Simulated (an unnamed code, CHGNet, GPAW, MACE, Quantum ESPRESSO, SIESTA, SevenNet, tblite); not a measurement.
# CsCl-type MgTl, displaced supercell (54 atoms) in GPAW

Aim: run CsCl-type MgTl, displaced supercell (54 atoms) in GPAW and see how near its forces come to a plane-wave reference.

Program: GPAW 26.7.0. Level of theory: the method is named at each step. Results are calculated unless marked as measured.

The database entry behind the starting cell differs from later determinations by our own check (0.1 to 0.3 % short, probably kX units), so it need not match the best structure at ambient conditions.

**1. Set-up**

The cell holds 54 atoms: 27 Mg and 27 Tl. Its edges and angles: a = 10.884 Å, b = 10.884 Å, c = 10.884 Å, α = 90.0°, β = 90.0°, γ = 90.0°. It derives from MgTl (CsCl-type), repeated 3×3×3. CsCl-type MgTl (a = 3.628 Å), 3 x 3 x 3 conventional cells; every coordinate displaced by a Gaussian of 0.05 Å. Then every atom was moved at random, 0.03 Å r.m.s. a Cartesian component.

The yardstick, on the same geometry:

| Property | Result |
| --- | --- |
| method | Kohn-Sham DFT, PBE, SSSP efficiency 1.3.0 pseudopotentials, plane waves (Quantum ESPRESSO 7.5); sssp-pbe-1.3.0-efficiency, cutoffs 45/360 Ry, Γ point |
| r.m.s. force component | 0.128 eV/Å |
| longest force | 0.5535 eV/Å |
| pressure | 5.686 GPa |
| time | 1.8 min on 4 MPI ranks of Arm Neoverse V1, shared host |
| CPU time | 7.3 min |

**2. PBE, grid h 0.24 Å**

Method: Kohn-Sham DFT, PBE, PAW, finite differences on a real-space grid.

run.py

```python
import numpy as np
from ase.io import read
from gpaw import GPAW, FermiDirac
from ase.parallel import parprint as print

atoms = read("structure.xyz")
atoms.calc = GPAW(
    mode="fd",
    h=0.24,
    xc="PBE",
    kpts={"size": (1, 1, 1), "gamma": True},
    occupations=FermiDirac(0.05),
    maxiter=200,
    symmetry={"point_group": False},
    nbands=367,
    txt="gpaw.txt",
)
energy = atoms.get_potential_energy(force_consistent=True)
forces = atoms.get_forces()
print(f"energy {energy:.6f} eV")
print("forces (eV/A)")
for i, (a, f) in enumerate(zip(atoms, forces)):
    print(f"{i:4d} {a.symbol:2s} {f[0]:10.5f} {f[1]:10.5f} {f[2]:10.5f}")
print(f"Fermi level {atoms.calc.get_fermi_level():.4f} eV")
for k in range(len(atoms.calc.get_ibz_k_points())):
    for s in range(atoms.calc.get_number_of_spins()):
        e = atoms.calc.get_eigenvalues(kpt=k, spin=s)
        n = np.searchsorted(e, atoms.calc.get_fermi_level())
        print(f"k {k} spin {s} levels about the Fermi level:", np.round(e[max(n - 6, 0):n], 4).tolist(), "|", np.round(e[n:n + 6], 4).tolist())
```

structure.xyz

```xyz
54
Lattice="10.88400 0.00000 0.00000 0.00000 10.88400 0.00000 0.00000 0.00000 10.88400" Properties=species:S:1:pos:R:3 pbc="T T T"
Mg 0.00599 0.01339 10.83328
Tl 1.81197 1.73578 1.80914
Mg 10.88019 10.86713 3.65594
Tl 1.83863 1.83874 5.43721
Mg 10.88150 0.05801 7.27530
Tl 1.76985 1.82351 9.06049
Mg 10.76613 3.57246 10.85004
Tl 1.72228 5.48543 1.70411
Mg 0.05486 3.64135 3.60478
Tl 1.70160 5.47258 5.38878
Mg 10.87616 3.62154 7.25854
Tl 1.78367 5.49620 9.03720
Mg 0.01861 7.25484 0.01132
Tl 1.78955 9.04939 1.87455
Mg 0.01393 7.16472 3.65245
Tl 1.84027 9.10566 5.46867
Mg 10.85853 7.26017 7.27672
Tl 1.86606 9.12721 9.08955
Mg 3.67988 0.00729 0.00218
Tl 5.44907 1.89795 1.65524
Mg 3.67607 0.07031 3.59324
Tl 5.45408 1.81665 5.39694
Mg 3.66443 10.86724 7.16407
Tl 5.45060 1.82100 9.27186
Mg 3.61980 3.59216 10.80727
Tl 5.43177 5.53223 1.85518
Mg 3.64723 3.60990 3.59716
Tl 5.44385 5.51427 5.43275
Mg 3.65681 3.67531 7.25810
Tl 5.33098 5.39074 9.02784
Mg 3.63656 7.33843 0.00457
Tl 5.42654 9.08651 1.76027
Mg 3.68119 7.16603 3.62938
Tl 5.38638 9.08520 5.50915
Mg 3.67455 7.28118 7.30480
Tl 5.38029 9.08324 8.93794
Mg 7.28009 0.09219 10.84656
Tl 9.06517 1.84799 1.69518
Mg 7.29369 10.86289 3.61860
Tl 9.10795 1.87673 5.48477
Mg 7.33636 10.87410 7.29816
Tl 9.05701 1.78258 9.02610
Mg 7.29870 3.65648 0.00261
Tl 9.13385 5.44962 1.80827
Mg 7.24319 3.55700 3.59139
Tl 8.99693 5.42774 5.53343
Mg 7.19378 3.55047 7.19062
Tl 9.05092 5.40510 9.20493
Mg 7.24853 7.23830 10.83034
Tl 9.01369 9.09979 1.86193
Mg 7.28999 7.22360 3.56549
Tl 9.09609 9.07867 5.41566
Mg 7.29848 7.26072 7.25832
Tl 9.07704 9.07432 9.08629
```

The run is started by

```bash
$ OMP_NUM_THREADS=1 mpirun -np 2 gpaw python run.py > output.txt
```

The program printed:

```text
energy -115.904216 eV
forces (eV/A)
   0 Mg   -0.08874   -0.02621    0.12025
   1 Tl   -0.02590    0.01822   -0.06938
   2 Mg   -0.10817    0.13319    0.00786
   3 Tl    0.11553   -0.02495   -0.01417
   4 Mg   -0.05645   -0.03923   -0.08263
   5 Tl    0.21310   -0.00775   -0.02881
   6 Mg    0.24340    0.07054    0.06098
   7 Tl    0.21363   -0.15372   -0.02348
   8 Mg   -0.18549   -0.10883   -0.00926
   9 Tl    0.10831    0.11689    0.04020
  10 Mg   -0.02829    0.03912    0.02720
  11 Tl    0.05088   -0.04502   -0.08682
  12 Mg   -0.12588    0.21706   -0.12680
  13 Tl    0.07742   -0.04523   -0.03510
  14 Mg   -0.19124    0.23771    0.05896
  15 Tl   -0.00372   -0.22339   -0.00003
  16 Mg   -0.03136    0.03678   -0.04935
  17 Tl   -0.09256   -0.09533   -0.07686
  18 Mg   -0.13687   -0.03948    0.05070
  19 Tl    0.05900   -0.08310    0.35429
  20 Mg    0.03091   -0.03130    0.04983
  21 Tl    0.08858   -0.07336    0.10404
  22 Mg   -0.04909    0.32814    0.13807
  23 Tl    0.05287   -0.04955   -0.51538
[...]
46 Mg   -0.00889    0.11174    0.13240
  47 Tl   -0.03100   -0.01948   -0.16907
  48 Mg   -0.07087    0.05171    0.02577
  49 Tl    0.14986   -0.04232   -0.11368
  50 Mg   -0.01618    0.04756    0.14858
  51 Tl    0.10197   -0.17601    0.00072
  52 Mg   -0.04273   -0.01805    0.06160
  53 Tl    0.08447   -0.16653   -0.02662
Fermi level 5.9736 eV
k 0 spin 0 levels about the Fermi level: [5.5522, 5.56, 5.5905, 5.6054, 5.6283, 5.9575] | [5.9956, 6.0132, 6.0247, 6.0316, 6.053, 6.0642]
```

gpaw.txt:

```text
Input parameters:
  mode=FD(),
  h=0.24,
  kpts=MonkhorstPack(size=(1, 1, 1), gamma=True),
  maxiter=200,
  nbands=367,
  occupations=Occupations(name='fermi-dirac', width=0.05, fixmagmom=False),
  symmetry=Symmetry(point_group=False),
  xc=XC(name='PBE')
Diagonalizing LCAO Hamiltonian
Converting LCAO to fd mode
        .--------------------------.
       /|                          |
      / |               Mg         |
     /  |  Tl       Tl       Tl    |
    /   |        Mg       Mg       |
   /    |   Mg                Mg   |
  /     |Tl       Tl       Tl      |
 Mg     |      Mg  Mg   Mg       Mg|
 |     Tl  Tl   Tl  Tl   Tl  Tl    |
 |      |   Mg       Mg   Mg  Mg   Mg
 |      |Tl       Tl       Tl      |
 |    Mg|      Mg       Mg  Mg     |
 |     Tl  Tl   Tl  Tl   Tl  Tl    |
 | Mg   .---Mg-------Mg------------.
 |     / Tl       Tl       Tl     /
 |    Mg       Mg                /
 |   /    Mg                    /
 |  /  Tl       Tl       Tl    /
[... lines left out ...]
  Converge bands: occupied
[... lines left out ...]
  Fermi-Dirac:
[... lines left out ...]
xc functional:
  name: PBE with 2 nearest neighbor stencil
interpolation: tri-quintic # 5. degree polynomial
convergence criteria:
- Maximum [total energy] change in last 3 cyles: 0.0005 eV / valence electron
- Maximum integral of absolute [dens]ity change: 0.0001 electrons / valence electron
- Maximum integral of absolute [eigenst]ate change: 4e-08 eV^2 / valence electron
maximum number of iterations: 200
SCF iterations
|iter     |      energy | eigst |  dens |
|---------|-------------|-------|-------|
|iter:   1| -115.989714 | +0.63 |       |
|iter:   2| -116.866765 | -0.45 | -1.53 |
|iter:   3| -116.458191 | -1.05 | -1.56 |
|iter:   4| -116.291909 | -1.38 | -1.76 |
|iter:   5| -115.638844 | -1.77 | -1.89 |
|iter:   6| -115.690912 | -2.19 | -2.51 |
|iter:   7| -115.625904c| -2.69 | -2.42 |
|iter:   8| -115.629249c| -3.08 | -2.78 |
|iter:   9| -115.634723c| -3.39 | -2.95 |
|iter:  10| -115.626781c| -3.74 | -2.92 |
|iter:  11| -115.627443c| -4.17 | -3.45 |
|iter:  12| -115.627555c| -4.49 | -3.64 |
|iter:  13| -115.627351c| -4.78 | -3.74 |
|iter:  14| -115.627436c| -5.12 | -4.08c|
|iter:  15| -115.627560c| -5.40 | -4.31c|
|iter:  16| -115.627496c| -5.69 | -4.31c|
[...]
|iter:  21| -115.627482c| -6.97 | -5.51c|
|iter:  22| -115.627484c| -7.22 | -5.32c|
|iter:  23| -115.627484c| -7.46c| -5.47c|
Converged in 23 steps
Energy contributions relative to reference atoms: (reference = -14998354.879328)
Energy contributions:
  Kinetic:         150.585012
  Coulomb:         -94.887595
  Zero:              8.031660
  External:          0.000000
  Xc:             -179.079830
  Entropy:          -0.553463
  Spinorbit:         0.000000
  ----------------------------
  Free energy:    -115.904216
  Extrapolated:   -115.627484
dipole moment: (13.876262, -12.053355, 11.588139)  # |e|*Ang
Fermi level: 5.974
Eigenvalues  # (at kpt = [0.000, 0.000, 0.000])
| band index |      eig [eV] | occ [0-2] |
|------------|---------------|-----------|
|          0 |       -70.105 |     2.000 |
|        ... |               |           |
|        301 |         5.501 |     2.000 |
|        302 |         5.529 |     2.000 |
[...]
|        316 |         6.089 |     0.181 |
|        ... |               |           |
|        366 |        10.586 |     0.000 |
Gap: 0.038 eV
Transition (v -> c):
  (s=0, k=0, n=308, [0.00, 0.00, 0.00]) -> (s=0, k=0, n=309, [0.00, 0.00, 0.00])
No difference between direct/indirect transitions
```

Hardware: 2 MPI ranks of Arm Neoverse V1, shared host.

Banners, paths, timers and routine set-up lines are dropped from the logs unmarked, and long logs keep their key lines alone; longer cuts are marked.

Against the reference:

```
r.m.s. force component                  : 0.124 eV/Å
r.m.s. difference of force components   : 24.91 meV/Å
longest difference of force vectors     : 95.43 meV/Å
force difference over r.m.s. force      : 19.45 %
slope of forces against the reference's : 0.9497
correlation of force components         : 0.981
```

This is a coarse setting, run to see what it loses.

Length of the force difference by element (eV/Å):

```
element  atoms   mean   most
     Mg     27  0.010  0.020
     Tl     27  0.056  0.095
```

Local excerpt of 15 atoms (numbers count through the whole input) about Tl34, picked at random; x, y, z are measured from there.

| atom | x | y | z | distance (Å) | bonds | Fx | Fy | Fz (eV/Å) |
| --- | --- | --- | --- | --- | --- | --- | --- | --- |
| Tl34 | 0.00 | 0.00 | 0.00 | 0.00 | 14 | 0.046 | -0.061 | -0.265 |
| Mg23 | -1.72 | 1.78 | 1.65 | 2.98 | 14 | -0.049 | 0.328 | 0.138 |
| Mg35 | -1.71 | -1.80 | 1.80 | 3.07 | 14 | -0.160 | -0.155 | -0.210 |
| Mg53 | 1.91 | -1.82 | 1.75 | 3.17 | 14 | -0.043 | -0.018 | 0.062 |
| Mg21 | -1.71 | 1.87 | -1.92 | 3.18 | 14 | 0.031 | -0.031 | 0.050 |
| Mg33 | -1.71 | -1.92 | -1.88 | 3.18 | 14 | -0.106 | 0.163 | 0.073 |
| Mg41 | 1.95 | 1.79 | 1.79 | 3.19 | 14 | -0.229 | 0.118 | -0.114 |
| Mg39 | 1.91 | 1.78 | -1.89 | 3.22 | 14 | -0.131 | 0.165 | 0.041 |
| Mg51 | 1.90 | -1.86 | -1.94 | 3.30 | 14 | -0.016 | 0.048 | 0.149 |
| Tl36 | -0.01 | 0.00 | 3.43 | 3.43 | 14 | 0.160 | -0.007 | 0.296 |
| Tl16 | -3.55 | 0.02 | -0.04 | 3.55 | 14 | -0.004 | -0.223 | 0.000 |
| Tl28 | 0.06 | -3.57 | -0.08 | 3.57 | 14 | -0.040 | 0.025 | 0.044 |
| Tl22 | 0.07 | 3.62 | -0.11 | 3.62 | 14 | 0.089 | -0.073 | 0.104 |
| Tl52 | 3.71 | -0.01 | -0.09 | 3.71 | 14 | 0.102 | -0.176 | 0.001 |
| Tl32 | 0.04 | 0.00 | -3.75 | 3.75 | 14 | -0.011 | -0.008 | -0.013 |

Atoms are counted from 1 here, from 0 in the log.

Forces lie 19 % from the reference's.

The difference per atom is largest on Tl (0.056 eV/Å on average, against 0.010 on Mg).

Further runs of this program without a result: GPAW PBE, LCAO dzp, h 0.2 Å (cut off at its time limit); GPAW PBE, LCAO dzp, h 0.25 Å (cut off at its time limit); GPAW PBE, LCAO szp(dzp), h 0.2 Å (cut off at its time limit); GPAW PBE, LCAO dzp, h 0.2 Å, other mixer settings (cut off at its time limit).

**3. Summary of results**

* force difference from the reference: GPAW PBE, grid h 0.24 Å (coarse), 19 %

What this shows: Runs with settings chosen to be coarse differ by 19 % (GPAW PBE, grid h 0.24 Å), their programs' other errors included. The potentials hold different valence shells: 405 electrons in the reference, 621 in GPAW; this bears on differences. The electron count is odd in QE PBE, sssp-1.3.0-efficiency, 45/360 Ry and GPAW PBE, grid h 0.24 Å, and they have no spin polarisation, so the unpaired electron is spread evenly over both spins. The reference's pressure of 5.7 GPa says that the cell would expand at this level of theory. The electronic-structure runs sample only Γ, in a cell whose shortest periodic width is 11 Å, which is coarse for a cell with partly filled levels. Spin–orbit coupling is left out, which matters for the levels of the heavy elements.

[Also dropped from logs without a mark: logging warnings of Python, and SIESTA's first energy breakdown and zero terms.]

[Logs are printed without paths, hosts, clocks, repeated set-up lines and the standing remarks that a program may print on its own settings, such as how far it seeks lower states.]

[Hosts, paths, dates, database ids (printed as entryN), source tags and the programs' standing remarks are cut or masked in the printed files.]
